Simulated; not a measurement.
## Mo (Im-3m) as a conductor: channels at the Fermi level

Is Mo (Im-3m) a good ballistic conductor?

Calculated with an electronic-structure code; plane-wave DFT, r2SCAN, PAW files; ballistic transport by layer matching (Landauer), zero bias.

This is a report of a sequence of runs, with most program output left out.

**1. The starting structure**

The structure is cubic, space group Im-3m (No. 229). Conventional cell: a = 3.147 Å, b = 3.147 Å, c = 3.147 Å, α = 90.00°, β = 90.00°, γ = 90.00°. Nearest to Mo lie 8 Mo at 2.73 Å.

**2. Ground state**

A single point of the primitive cell comes first: the pressure and the density of states show where the cell and the Fermi level stand, and the states by energy give velocity sums over the whole Fermi surface.

File input.yaml:

```yaml
crystal:
  lattice:
    - [-1.573415, 1.573415, 1.573415]
    - [1.573415, -1.573415, 1.573415]
    - [1.573415, 1.573415, -1.573415]
  atoms:
    - { symbol: Mo, position: [0.0, 0.0, 0.0] }
hamiltonian:
  xc: r2scan
scf:
  occupations: { method: fermi_dirac, width: 0.05 }
kpoints:
  mp_grid: { grid: [18, 18, 18] }
output:
  states_by_energy: { minimum_broadening: 0.025 }
  dos: { projected: false, e_range: [-8, 6], de: 0.05 }
  forces: true
  stress: true
```

On the command line:

```bash
> dft run input.yaml --threads 2 --pin off --max-ram 4096MiB --backend cpu --events-out ev --progress --plain --runs-dir out
```

It took 48 s on 2 threads of AMD EPYC 9R45, shared host; peak memory 0.93 GiB.

Numbers from this step:

```yaml
free_energy: -4967.5968 eV
energy_at_zero_smearing: -4967.5945 eV
fermi_energy: 21.15 eV
pressure: 0.9515 GPa
```

Cut short of the highest computed levels, where the bands run out. Density of states against energy, zero at the Fermi level; read off at these points:

energy (eV), density of states (states/eV a cell) and a bar:
```
   -7.750       0.00 
   -7.500       0.02 
   -7.250       0.04 
   -7.000       0.05 #
   -6.750       0.06 #
   -6.500       0.08 #
   -6.250       0.09 #
   -6.000       0.11 #
   -5.750       0.14 ##
   -5.500       0.45 #####
   -5.250       0.95 ###########
   -5.000       1.02 ############
   -4.750       1.15 #############
   -4.500       1.46 #################
   -4.300       1.52 ##################
   -4.250       1.46 #################
   -4.000       1.17 ##############
   -3.750       0.49 ######
   -3.500       1.37 ################
   -3.250       1.79 #####################
   -3.150       2.39 ############################
   -3.000       1.75 ####################
   -2.750       1.15 #############
   -2.500       0.87 ##########
   -2.250       0.92 ###########
   -2.000       1.37 ################
   -1.800       2.56 ##############################
   -1.750       2.37 ############################
   -1.500       1.23 ##############
   -1.250       0.64 ########
   -1.000       0.53 ######
   -0.750       0.48 ######
   -0.500       0.48 ######
   -0.250       0.47 ######
    0.000       0.52 ######
    0.250       0.71 ########
    0.500       0.89 ##########
    0.750       0.94 ###########
    1.000       1.04 ############
    1.250       1.30 ###############
    1.500       1.23 ##############
    1.750       1.26 ###############
    1.900       1.48 #################
    2.000       1.31 ###############
    2.250       1.38 ################
    2.500       1.65 ###################
```

The pressure of 0.95 GPa shows that this functional would expand the cell, by an amount that the stiffness sets; the lattice is kept as given.

**3. Current along the normal of (100)**

The cell is set up so that its first two vectors span the (100) plane. A perfect crystal passes every channel, so the count of right-moving states at the Fermi level is the result. The mesh across the current, 26×26, is finer than the density's, because channels open and close sharply across the zone. Energies from -0.27 to 0.27 eV in steps of 0.036 eV cover the slope of the Fermi function at 300 K, so the program can form a conductance.

System of this step: Mo. The structure is cubic, space group Im-3m (No. 229). Conventional cell: a = 3.147 Å, b = 3.147 Å, c = 3.147 Å, α = 90.00°, β = 90.00°, γ = 90.00°. Mo has 8 Mo at 2.73 Å nearest. built on the (1 0 0) plane.

File input.yaml:

```yaml
crystal:
  lattice:
    - [3.14683, 0.0, 0.0]
    - [0.0, 3.14683, 0.0]
    - [0.0, 0.0, 3.14683]
  atoms:
    - { symbol: Mo, position: [0.0, 0.0, 0.0] }
    - { symbol: Mo, position: [0.5, 0.5, 0.5] }
hamiltonian:
  xc: r2scan
scf:
  occupations: { method: fermi_dirac, width: 0.05 }
kpoints:
  mp_grid: { grid: [13, 13, 13] }
output:
  transmission:
    leads: [[0, 0]]
    kmesh: [26, 26]
    e_range: [-0.27, 0.27]
    de: 0.036
```

Elapsed: 41 s, on 2 threads; peak memory 0.45 GiB.

This step gave:

```yaml
free_energy: -9935.1983 eV
energy_at_zero_smearing: -9935.1940 eV
fermi_energy: 21.19 eV
cell_area: 9.903 Å²
ballistic_conductance_of_the_lead: 1.22e15 S/m²
estimated_errors_of_the_lead_s_conductance: 0, 5.1, 0.1 % (band edges, k-mesh, distance from neutral)
lead_conductance_per_cell: 1.563 G₀
```

Per spin. Open channels, zone mean, lead against energy, zero at the Fermi level:

```tsv
energy (eV)	open channels, zone mean, lead
-0.270	1.55
-0.234	1.58
-0.198	1.57
-0.162	1.55
-0.126	1.57
-0.090	1.58
-0.054	1.55
-0.018	1.56
0.018	1.55
0.054	1.55
0.090	1.65
0.126	1.67
0.162	1.79
0.198	1.89
0.234	1.88
0.270	1.99
```

Open channels over k1 and k2. At -0.0180 eV from the Fermi level (the log's summary may quote the solved energy on the other side of it).

Ten even steps from '_' (0.00) to '@' (5.00):
```
======::__________==%%%%%%%%%%%%%%==__________::====
======::____________%%%%%%%%%%%%%%____________::====
==::::::____________::**%%@@%%**::____________::::::
____________________::==******==::__________________
____________________::**********::__________________
____________________======**======__________________
__________________::==============::________________
________________::==================::______________
====__________::======================::__________==
%%%%%%::::::========%%%%%%%%%%%%%%========::::::%%%%
%%%%%%**==**========%%%%%%%%%%%%%%========**==**%%%%
%%%%%%%%****========%%%%%%%%%%%%%%========****%%%%%%
%%%%%%@@******======%%%%%%%%%%%%%%======******@@%%%%
%%%%%%%%****========%%%%%%%%%%%%%%========****%%%%%%
%%%%%%**==**========%%%%%%%%%%%%%%========**==**%%%%
%%%%%%::::::========%%%%%%%%%%%%%%========::::::%%%%
====__________::======================::__________==
________________::==================::______________
__________________::==============::________________
____________________======**======__________________
____________________::**********::__________________
____________________::==******==::__________________
==::::::____________::**%%@@%%**::____________::::::
======::____________%%%%%%%%%%%%%%____________::====
======::__________==%%%%%%%%%%%%%%==__________::====
========__________==%%%%%%%%%%%%%%==__________======
```
Columns: k1 (b1) from -0.5 to 0.462; rows upwards: k2 (b2) from -0.5 to 0.462.

K parallel (0, 0); listed up to 1.5 Å⁻¹. Im kz of the slowest decaying states against energy, zero at the Fermi level:

```tsv
energy (eV)	decay 1 (Å⁻¹)	decay 2 (Å⁻¹)	decay 3 (Å⁻¹)
-0.270	0.446	0.716	0.803
-0.234	0.447	0.721	0.797
-0.198	0.447	0.725	0.790
-0.162	0.448	0.729	0.784
-0.126	0.449	0.732	0.778
-0.090	0.449	0.736	0.772
-0.054	0.450	0.740	0.765
-0.018	0.450	0.743	0.759
0.018	0.451	0.747	0.752
0.054	0.451	0.746	0.750
0.090	0.452	0.739	0.753
0.126	0.452	0.732	0.756
0.162	0.453	0.725	0.759
0.198	0.453	0.719	0.762
0.234	0.453	0.711	0.765
0.270	0.454	0.704	0.767
```

The program's largest error estimate for it is 5.1 %, from the k-mesh.

By hand: G/A = G0 N/A = 7.748×10⁻⁵ S × 1.563 / 9.903×10⁻²⁰ m² = 1.22×10¹⁵ S/m², with N the thermal mean of the channels per spin.

**4. Current along the normal of (110)**

The cell is set up so that its first two vectors span the (110) plane. A perfect crystal passes every channel, so the count of right-moving states at the Fermi level is the result.

This run holds the same structure in another cell (a 3.147 → 2.725 Å, b 3.147 → 2.725 Å, c 3.147 → 4.450 Å, γ 90.0 → 109.5°).

File input.yaml:

```yaml
crystal:
  lattice:
    - [2.7252347214, 0.0, 0.0]
    - [-0.9084115738, 2.5693759358, 0.0]
    - [0.0, 0.0, 4.4502896645]
  atoms:
    - { symbol: Mo, position: [0.0, 0.0, 0.0] }
    - { symbol: Mo, position: [0.5, 0.5, 0.5] }
hamiltonian:
  xc: r2scan
scf:
  occupations: { method: fermi_dirac, width: 0.05 }
kpoints:
  mp_grid: { grid: [15, 15, 9] }
output:
  transmission:
    leads: [[0, 0]]
    kmesh: [32, 32]
    e_range: [-0.27, 0.27]
    de: 0.036
```

Run time: 1.8 min. Hardware: 2 threads; peak memory 0.55 GiB; 2.1 min of CPU time.

This step gave:

```
free energy                                : -9935.1986 eV
energy at zero smearing                    : -9935.1941 eV
Fermi energy                               : 21.13 eV
cell area                                  : 7.002 Å²
ballistic conductance of the lead          : 1.18e15 S/m²
estimated errors of the lead's conductance : 0, 5.8, 0.1 % (band edges, k-mesh, distance from neutral)
lead conductance per cell                  : 1.062 G₀
```

Per spin. Open channels, zone mean, lead against energy, zero at the Fermi level:

```tsv
energy (eV)	open channels, zone mean, lead
-0.270	0.996
-0.234	0.992
-0.198	1.02
-0.162	1.00
-0.126	1.03
-0.090	1.04
-0.054	1.06
-0.018	1.06
0.018	1.06
0.054	1.04
0.090	1.04
0.126	1.06
0.162	1.08
0.198	1.11
0.234	1.19
0.270	1.24
```

Open channels over k1 and k2. At -0.0180 eV from the Fermi level (the log's summary may quote the solved energy on the other side of it).

Ten even steps from '_' (0.00) to '@' (3.56), each cell a mean:
```
++++++++++::::++__________--++++++++++++..________::::::==++++++
++++++++++::::++____________::++++++++++++________::::::::++++++
========::::====....____________========..________::::::::::::==
::::::::::++%%%%++++--________________..::::::::....::::::::::::
::======::####++++++++==..____________::::::::::::::__::::::::::
__________++++++++++++++++____________::::::::::::::::..________
__________..==++++++@@####**::::::::::::++++++::::::::::________
______________--++++%%%%%%++::::====::::==++++::::::::::__::::__
====____________....%%%%==::====++++====::----::::::::__==++++==
++++++::____________::::::++++++++++++++--::::__________++++++++
++++++++--__________::::==++++++++++++++++::::__________++++++++
++++++++++__________::::==++++++++++++++::::::____________--++++
++++++++++__........::::::++++++++++++--::****______________::++
____====__::::::::::++++--::::====::::==%%%%%%++++..____________
__________::::::::::++++++::::::::::::%%%%%%@@++++++--__________
__________::::::::::------::__________..++++**++++++++==________
..............::::::::::::::____________::++++++++++####..::::::
::::::::::::::__::::::::::::______________..==++++##%%##::------
====::::::::::::__........::::::::____________----++++::::======
++++====::::::::________==++++++++==______________==::::==++++++
++++++++--::::::________--++++++++++++::__________++::::++++++++
++++++++++::::::__________++++++++++++++__________--::::++++++++
```
Columns: k1 (b1) from -0.5 to 0.469; rows upwards: k2 (b2) from -0.5 to 0.469.

K parallel (0, 0); listed up to 1.5 Å⁻¹. Im kz of the slowest decaying states against energy, zero at the Fermi level:

```tsv
energy (eV)	decay 1 (Å⁻¹)	decay 2 (Å⁻¹)	decay 3 (Å⁻¹)
-0.270	0.442	0.513	1.04
-0.234	0.440	0.519	1.03
-0.198	0.438	0.525	1.03
-0.162	0.436	0.531	1.02
-0.126	0.434	0.537	1.02
-0.090	0.432	0.542	1.01
-0.054	0.429	0.548	1.01
-0.018	0.426	0.553	1.00
0.018	0.423	0.558	0.997
0.054	0.420	0.563	0.992
0.090	0.416	0.568	0.986
0.126	0.413	0.573	0.980
0.162	0.409	0.578	0.975
0.198	0.405	0.582	0.969
0.234	0.401	0.587	0.963
0.270	0.396	0.591	0.957
```

The ballistic conductance of the lead is 1.2e15 S/m², 3.9 % under the 1.2e15 S/m² of the last finished run, within the error estimates, leads' steps apart, of 5.1 and 5.8 %.

**5. Current along the normal of (111)**

The cell is set up so that its first two vectors span the (111) plane. A perfect crystal passes every channel, so the count of right-moving states at the Fermi level is the result.

System of this step: Mo. The structure is cubic, space group Im-3m (No. 229). Conventional cell: a = 3.147 Å, b = 3.147 Å, c = 3.147 Å, α = 90.00°, β = 90.00°, γ = 90.00°. Nearest to Mo lie 8 Mo at 2.73 Å. built on the (1 1 1) plane.

File input.yaml:

```yaml
crystal:
  lattice:
    - [4.4502896645, 0.0, 0.0]
    - [-2.2251448322, 3.8540639036, 0.0]
    - [0.0, 0.0, 2.7252347214]
  atoms:
    - { symbol: Mo, position: [0.0, 0.0, 0.0] }
    - { symbol: Mo, position: [0.3333333333, 0.6666666667, 0.3333333333] }
    - { symbol: Mo, position: [0.6666666667, 0.3333333333, 0.6666666667] }
hamiltonian:
  xc: r2scan
scf:
  occupations: { method: fermi_dirac, width: 0.05 }
kpoints:
  mp_grid: { grid: [10, 10, 14] }
output:
  transmission:
    leads: [[0, 0]]
    kmesh: [22, 22]
    e_range: [-0.27, 0.27]
    de: 0.036
```

Elapsed: 2.4 min, on 2 threads; peak memory 0.59 GiB.

This step gave:

- free energy: -14902.7889 eV
- energy at zero smearing: -14902.7807 eV
- Fermi energy: 21.19 eV
- cell area: 17.15 Å²
- ballistic conductance of the lead: 1.24e15 S/m²
- estimated errors of the lead's conductance: 0, 4, 0.7 % (band edges, k-mesh, distance from neutral)
- lead conductance per cell: 2.744 G₀

Per spin. The open channels, zone mean, lead by energy, zero at the Fermi level:

```tsv
energy (eV)	open channels, zone mean, lead
-0.270	2.52
-0.234	2.52
-0.198	2.58
-0.162	2.56
-0.126	2.63
-0.090	2.76
-0.054	2.73
-0.018	2.71
0.018	2.74
0.054	2.81
0.090	2.82
0.126	2.84
0.162	2.98
0.198	3.12
0.234	3.30
0.270	3.39
```

Open channels over k1 and k2. At -0.0180 eV from the Fermi level (the log's summary may quote the solved energy on the other side of it).

Ten even steps from '_' (0.00) to '@' (6.00):
```
**********..__..**************++..__..++****
****%%%%%%--....--%%%%%%******++++____++++**
****%%@@%%**++--++**%%@@%%****++++______++++
--**%%%%%%++++----++++%%%%%%**--..________..
__..--**++++++------++++++**--..____________
____..++++++------------++++++..____..++++..
--....--------------------------....--++++++
****--++------------------------++--********
****%%**++----------------------++**%%******
****%%%%++++--------------------++++%%%%****
****%%@@%%++----------------------++%%@@%%**
******%%%%++++--------------------++++%%%%**
********%%**++----------------------++**%%**
**********--++------------------------++--**
--++++++--....--------------------------....
__..++++..____..++++++------------++++++..__
______________..--**++++++------++++++**--..
--..________..--**%%%%%%++++----++++%%%%%%**
**++++______++++****%%@@%%**++--++**%%@@%%**
****++++____++++******%%%%%%--....--%%%%%%**
******++..__..++**************..__..********
********--____--**************--____--******
```
Columns: k1 (b1) from -0.5 to 0.455; rows upwards: k2 (b2) from -0.5 to 0.455.

K parallel (0, 0); listed up to 1.5 Å⁻¹. The Im kz of the slowest decaying states by energy, zero at the Fermi level:

```tsv
energy (eV)	decay 1 (Å⁻¹)	decay 2 (Å⁻¹)	decay 3 (Å⁻¹)	decay 4 (Å⁻¹)
-0.270	0.427	0.527	0.590	1.15
-0.234	0.430	0.528	0.588	1.15
-0.198	0.432	0.529	0.586	1.14
-0.162	0.434	0.530	0.584	1.14
-0.126	0.437	0.530	0.582	1.14
-0.090	0.439	0.530	0.580	1.13
-0.054	0.441	0.531	0.577	1.13
-0.018	0.443	0.531	0.574	1.13
0.018	0.445	0.531	0.571	1.12
0.054	0.448	0.530	0.568	1.12
0.090	0.450	0.530	0.565	1.12
0.126	0.452	0.530	0.562	1.11
0.162	0.454	0.529	0.559	1.11
0.198	0.456	0.528	0.555	1.11
0.234	0.457	0.527	0.551	1.10
0.270	0.459	0.526	0.547	1.10
```

The ballistic conductance of the lead is 1.2e15 S/m², 5.4 % over the 1.2e15 S/m² of the last finished run, within the error estimates, leads' steps apart, of 5.8 and 4 %.

(Continued in part 2 of 2.)

[Logs are printed without paths, hosts, clocks, repeated set-up lines and the standing remarks that a program may print on its own settings, such as how far it seeks lower states.]

[Hosts, paths, dates, database ids (printed as entryN), source tags and the programs' standing remarks are cut or masked in the printed files.]
